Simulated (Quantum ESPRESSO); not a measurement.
# AlAs (F-43m): phonons by level of theory

Aim: how far do the phonons of AlAs (F-43m) hang on the functional and the potentials?

Main program and level: Quantum ESPRESSO 7.5; DFT LDA, scalar-relativistic, plane waves, GBRV ultrasoft pseudopotentials.

### Step 1. The starting structure

Symmetry: F-43m, No. 216, cubic system. The conventional cell has a = 5.661 Å, b = 5.661 Å, c = 5.661 Å, α = 90.00°, β = 90.00°, γ = 90.00°. Al has 4 As at 2.45 Å nearest. As has 4 Al at 2.45 Å nearest. Farther neighbours are not listed.

### Step 2. A first look

Before anything dear is run, a loose run with smearing shows whether this is a metal and how far the cell is from rest.

probe.in reads:

```
&CONTROL
  calculation = 'scf'
  prefix      = 'x'
  outdir      = './tmp'
  pseudo_dir  = './pseudo'
  tprnfor     = .true.
  tstress     = .true.
  verbosity   = 'high'
/
&SYSTEM
  ibrav       = 0
  nat         = 2
  ntyp        = 2
  ecutwfc     = 40.0
  ecutrho     = 240.0
  occupations = 'smearing'
  smearing    = 'gaussian'
  degauss     = 0.01
/
&ELECTRONS
  conv_thr         = 1.0d-07
  mixing_beta      = 0.7
  electron_maxstep = 100
/
ATOMIC_SPECIES
 Al     26.9815  Al.upf
 As     74.9216  As.upf
CELL_PARAMETERS angstrom
     0.000000000    2.830400000    2.830400000
     2.830400000    0.000000000    2.830400000
     2.830400000    2.830400000    0.000000000
ATOMIC_POSITIONS crystal
 Al     0.000000000   0.000000000   0.000000000
 As     0.250000000   0.250000000   0.250000000
K_POINTS automatic
 6 6 6 0 0 0
```

Run with:

```sh
$ OMP_NUM_THREADS=1 mpirun -n 4 pw.x -nk 4 -in probe.in > probe.out
```

Log:

```text
[banners, grids, parts of the stress and lines that vanish by symmetry left out]
Program PWSCF v.7.5
     Message from routine setup:
     using ibrav=0 with symmetry is DISCOURAGED, use correct ibrav instead
[...]
kinetic-energy cutoff     =      40.0000  Ry
     charge density cutoff     =     240.0000  Ry
     scf convergence threshold =      1.0E-07
[...]
Exchange-correlation= SLA  PZ   NOGX NOGC
                           (   1   1   0   0   0   0   0)
[...]
24 Sym. Ops. (no inversion) found
[...]
(     0          1          0      )
                  (     0          0          1      )
[...]
( -0.0000000  1.0000000  0.0000000 )
                  ( -0.0000000  0.0000000  1.0000000 )
[...]
(     1          0         -1      )
                  (     0          0         -1      )
[...]
(  0.0000000  1.0000000 -0.0000000 )
[...]
(     1         -1          0      )
                  (     0         -1          0      )
[...]
(  0.0000000 -0.0000000  1.0000000 )
                  (  0.0000000 -1.0000000  0.0000000 )
[...]
number of k points=    16  Gaussian smearing, width (Ry)=  0.0100
[...]
End of self-consistent calculation
[...]
the Fermi energy is     5.3143 ev
!    total energy              =     -46.51731152 Ry
[...]
convergence has been achieved in   6 iterations
[...]
atom    1 type  1   force =     0.00000000    0.00000000   -0.00000000
     atom    2 type  2   force =    -0.00000000    0.00000000    0.00000000
[...]
Total force =     0.000000     Total SCF correction =     0.000000
[...]
total   stress  (Ry/bohr**3)                   (kbar)     P=       -9.53
[...]
XML data file, charge density, pseudopotentials, collected wavefunctions

   JOB DONE.
```

The job ended after 1.7 s (4 MPI ranks of Arm Neoverse V1, shared host; 6.7 s of CPU time).

Read from the output:

* volume per atom: 22.67 Å³
* pressure: -0.953 GPa
* gap on the k-mesh: 1.327 eV

A gap of 1.3 eV opens on this mesh, so the crystal is taken as an insulator; the start stands at -0.95 GPa.

### Step 3. Relaxation

The relaxation runs at a cutoff a fifth above that of the response, since stress converges more slowly with the basis than frequencies do. Forces and stress are brought to rest with tight thresholds.

relax.in reads:

```
&CONTROL
  calculation   = 'vc-relax'
  prefix        = 'x'
  outdir        = './tmp'
  pseudo_dir    = './pseudo'
  tprnfor       = .true.
  tstress       = .true.
  forc_conv_thr = 2.0d-05
  etot_conv_thr = 1.0d-07
  nstep         = 40
/
&SYSTEM
  ibrav       = 0
  nat         = 2
  ntyp        = 2
  ecutwfc     = 48
  ecutrho     = 288.0
  occupations = 'fixed'
  nbnd        = 6
/
&ELECTRONS
  conv_thr         = 1.0d-11
  mixing_beta      = 0.7
  electron_maxstep = 100
/
&IONS
/
&CELL
  press_conv_thr = 0.2
/
ATOMIC_SPECIES
 Al     26.9815  Al.upf
 As     74.9216  As.upf
CELL_PARAMETERS angstrom
     0.000000000    2.830400000    2.830400000
     2.830400000    0.000000000    2.830400000
     2.830400000    2.830400000    0.000000000
ATOMIC_POSITIONS crystal
 Al     0.000000000   0.000000000   0.000000000
 As     0.250000000   0.250000000   0.250000000
K_POINTS automatic
 8 8 8 0 0 0
```

Run with:

```sh
$ OMP_NUM_THREADS=1 mpirun -n 4 pw.x -nk 4 -in relax.in > relax.out
```

Log:

```text
[banners, grids, parts of the stress and lines that vanish by symmetry left out]
[banner, memory and clock lines left out]
Program PWSCF v.7.5

[...]
kinetic-energy cutoff     =      48.0000  Ry
     charge density cutoff     =     288.0000  Ry
     scf convergence threshold =      1.0E-11
[...]
energy convergence thresh.=      1.0E-07
     force convergence thresh. =      2.0E-05
     press convergence thresh. =      2.0E-01
     Exchange-correlation= SLA  PZ   NOGX NOGC
                           (   1   1   0   0   0   0   0)
[...]
24 Sym. Ops. (no inversion) found
[...]
number of k points=    29
[...]
End of self-consistent calculation
[...]
highest occupied, lowest unoccupied level (ev):     4.6282    5.9606
!    total energy              =     -46.51821856 Ry
[...]
convergence has been achieved in  13 iterations
[...]
atom    1 type  1   force =     0.00000000    0.00000000   -0.00000000
     atom    2 type  2   force =    -0.00000000   -0.00000000    0.00000000
     Total force =     0.000000     Total SCF correction =     0.000000
[...]
total   stress  (Ry/bohr**3)                   (kbar)     P=       -9.63
[...]
number of bfgs steps    =   0
[...]
CELL_PARAMETERS (angstrom)
[...]
ATOMIC_POSITIONS (crystal)
Al               0.0000000000       -0.0000000000        0.0000000000
As               0.2500000000        0.2500000000        0.2500000000
[...]
New effective cutoffs (rho, wfc):  287.97   48.15
[...]
End of self-consistent calculation
[...]
highest occupied, lowest unoccupied level (ev):     4.6747    5.9988
!    total energy              =     -46.51829880 Ry
[...]
convergence has been achieved in   6 iterations
[...]
atom    1 type  1   force =     0.00000000   -0.00000000   -0.00000000
     atom    2 type  2   force =    -0.00000000    0.00000000    0.00000000
     Total force =     0.000000     Total SCF correction =     0.000000
[...]
total   stress  (Ry/bohr**3)                   (kbar)     P=       -6.08
[...]
number of bfgs steps    =   1
[...]
CELL_PARAMETERS (angstrom)
[...]
ATOMIC_POSITIONS (crystal)
Al              -0.0000000000        0.0000000000        0.0000000000
As               0.2500000000        0.2500000000        0.2500000000
[...]
New effective cutoffs (rho, wfc):  289.40   48.39
[...]
End of self-consistent calculation
[...]
highest occupied, lowest unoccupied level (ev):     4.7450    6.0566
!    total energy              =     -46.51834821 Ry
[...]
convergence has been achieved in   8 iterations
[...]
atom    1 type  1   force =    -0.00000000    0.00000000   -0.00000000
     atom    2 type  2   force =     0.00000000    0.00000000    0.00000000
     Total force =     0.000000     Total SCF correction =     0.000000
[...]
total   stress  (Ry/bohr**3)                   (kbar)     P=       -0.61
[...]
number of bfgs steps    =   2
[...]
CELL_PARAMETERS (angstrom)
[...]
ATOMIC_POSITIONS (crystal)
[...]
New effective cutoffs (rho, wfc):  289.55   48.42
[...]
End of self-consistent calculation
[...]
highest occupied, lowest unoccupied level (ev):     4.7528    6.0630
!    total energy              =     -46.51834871 Ry
[...]
convergence has been achieved in   6 iterations
[...]
atom    1 type  1   force =     0.00000000   -0.00000000    0.00000000
     atom    2 type  2   force =     0.00000000    0.00000000    0.00000000
     Total force =     0.000000     Total SCF correction =     0.000000
[...]
total   stress  (Ry/bohr**3)                   (kbar)     P=        0.01
[...]
number of bfgs steps    =   3
[...]
small trust_radius: resetting bfgs history
[...]
CELL_PARAMETERS (angstrom)
[...]
ATOMIC_POSITIONS (crystal)
[...]
New effective cutoffs (rho, wfc):  289.55   48.42
[...]
End of self-consistent calculation
[...]
highest occupied, lowest unoccupied level (ev):     4.7528    6.0629
!    total energy              =     -46.51834871 Ry
[...]
convergence has been achieved in   2 iterations
[...]
atom    1 type  1   force =    -0.00000000    0.00000000    0.00000000
     atom    2 type  2   force =     0.00000000   -0.00000000   -0.00000000
     Total force =     0.000000     Total SCF correction =     0.000000
[...]
total   stress  (Ry/bohr**3)                   (kbar)     P=        0.01
[...]
bfgs converged in   5 scf cycles and   4 bfgs steps
[...]
End of BFGS Geometry Optimization
     Final enthalpy           =     -46.5183487102 Ry
     File ./tmp/x.bfgs deleted, as requested
[...]
CELL_PARAMETERS (angstrom)
[...]
ATOMIC_POSITIONS (crystal)
Al              -0.0000000000        0.0000000000        0.0000000000
As               0.2500000000        0.2500000000        0.2500000000
[...]
Final scf calculation at the relaxed structure.
[...]
kinetic-energy cutoff     =      48.0000  Ry
     charge density cutoff     =     288.0000  Ry
     scf convergence threshold =      1.0E-13
[...]
press convergence thresh. =      2.0E-01
     Exchange-correlation= SLA  PZ   NOGX NOGC
                           (   1   1   0   0   0   0   0)
[...]
24 Sym. Ops. (no inversion) found
[...]
number of k points=    29
[...]
End of self-consistent calculation
[...]
highest occupied, lowest unoccupied level (ev):     4.7528    6.0629
!    total energy              =     -46.51834633 Ry
[...]
convergence has been achieved in  13 iterations
[...]
atom    1 type  1   force =     0.00000000   -0.00000000   -0.00000000
     atom    2 type  2   force =     0.00000000    0.00000000   -0.00000000
     Total force =     0.000000     Total SCF correction =     0.000000
[...]
total   stress  (Ry/bohr**3)                   (kbar)     P=        0.01
[...]
XML data file, charge density, pseudopotentials, collected wavefunctions
```

Elapsed: 15 s, on 4 MPI ranks; 61 s of CPU time.

Step by step:

```
step  energy less that of the first step (eV)  largest force (eV/Å)  pressure (GPa)  volume (Å³)
   1                                   0.0000                0.0000           -0.96        45.35
   2                                  -0.0011                0.0000           -0.61        45.13
   3                                  -0.0018                0.0000           -0.06        44.80
   4                                  -0.0018                0.0000            0.00        44.76
   5                                  -0.0018                0.0000            0.00        44.76
   6                                  -0.0017                0.0000            0.00        44.76
```

```
conventional cell, symmetrised  before  after  change
                         a (Å)   5.661  5.636  -0.4 %
                         b (Å)   5.661  5.636  -0.4 %
                         c (Å)   5.661  5.636  -0.4 %
              volume (Å³/atom)   22.67  22.38  -1.3 %
```

Final coordinates:

```xyz
2
Lattice="0.0000 2.8181 2.8181 2.8181 0.0000 2.8181 2.8181 2.8181 0.0000" Properties=species:S:1:pos:R:3 pbc="T T T"
Al    0.0000    0.0000    0.0000
As    1.4090    1.4090    1.4090
```

The last row of the table of steps is pw.x's closing run on a basis chosen anew for the final cell, so its energy can jump.

Numbers from this step:

```
volume per atom   : 22.38 Å³
pressure          : 0.001 GPa
gap on the k-mesh : 1.310 eV
```

The volume changes by -1.3 % from the cell with which this run began.

### Step 4. Self-consistent run for the response

Perturbation theory inherits every error of the wavefunctions, so the threshold is set near the limit of the arithmetic. With a gap, occupations are fixed, which also allows the response to an electric field.

scf.in reads:

```
&CONTROL
  calculation = 'scf'
  prefix      = 'x'
  outdir      = './tmp'
  pseudo_dir  = './pseudo'
  tprnfor     = .true.
  tstress     = .true.
/
&SYSTEM
  ibrav       = 0
  nat         = 2
  ntyp        = 2
  ecutwfc     = 40.0
  ecutrho     = 240.0
  occupations = 'fixed'
  nbnd        = 6
/
&ELECTRONS
  conv_thr         = 1.0d-12
  mixing_beta      = 0.7
  electron_maxstep = 100
/
ATOMIC_SPECIES
 Al     26.9815  Al.upf
 As     74.9216  As.upf
CELL_PARAMETERS angstrom
     0.000000000    2.818054961    2.818054961
     2.818054961    0.000000000    2.818054961
     2.818054961    2.818054961    0.000000000
ATOMIC_POSITIONS crystal
 Al     0.000000000   0.000000000   0.000000000
 As     0.250000000   0.250000000   0.250000000
K_POINTS automatic
 8 8 8 0 0 0
```

Run with:

```sh
$ OMP_NUM_THREADS=1 mpirun -n 4 pw.x -nk 4 -in scf.in > scf.out
```

Log:

```text
[banners, grids, parts of the stress and lines that vanish by symmetry left out]
[banner, memory and clock lines left out]
Program PWSCF v.7.5

[...]
kinetic-energy cutoff     =      40.0000  Ry
     charge density cutoff     =     240.0000  Ry
     scf convergence threshold =      1.0E-12
[...]
Exchange-correlation= SLA  PZ   NOGX NOGC
                           (   1   1   0   0   0   0   0)
[...]
24 Sym. Ops. (no inversion) found
[...]
number of k points=    29
[...]
End of self-consistent calculation
[...]
highest occupied, lowest unoccupied level (ev):     4.7531    6.0632
!    total energy              =     -46.51829279 Ry
[...]
convergence has been achieved in  10 iterations
[...]
atom    1 type  1   force =     0.00000000   -0.00000000   -0.00000000
     atom    2 type  2   force =    -0.00000000    0.00000000    0.00000000
     Total force =     0.000000     Total SCF correction =     0.000000
[...]
total   stress  (Ry/bohr**3)                   (kbar)     P=       -0.07
[...]
XML data file, charge density, pseudopotentials, collected wavefunctions
```

The job ended after 2.6 s (4 MPI ranks).

Read from the output:

```
pressure : -0.007000 GPa
```

The cell stands at -0.0070 GPa, close enough for phonons.

[end of part 1 of 4]

[Host names and launcher messages were left out of these logs when they were recorded.]

[Logs are printed without paths, hosts, clocks, repeated set-up lines and the standing remarks that a program may print on its own settings, such as how far it seeks lower states.]

[Hosts, paths, dates, database ids (printed as entryN), source tags and the programs' standing remarks are cut or masked in the printed files.]
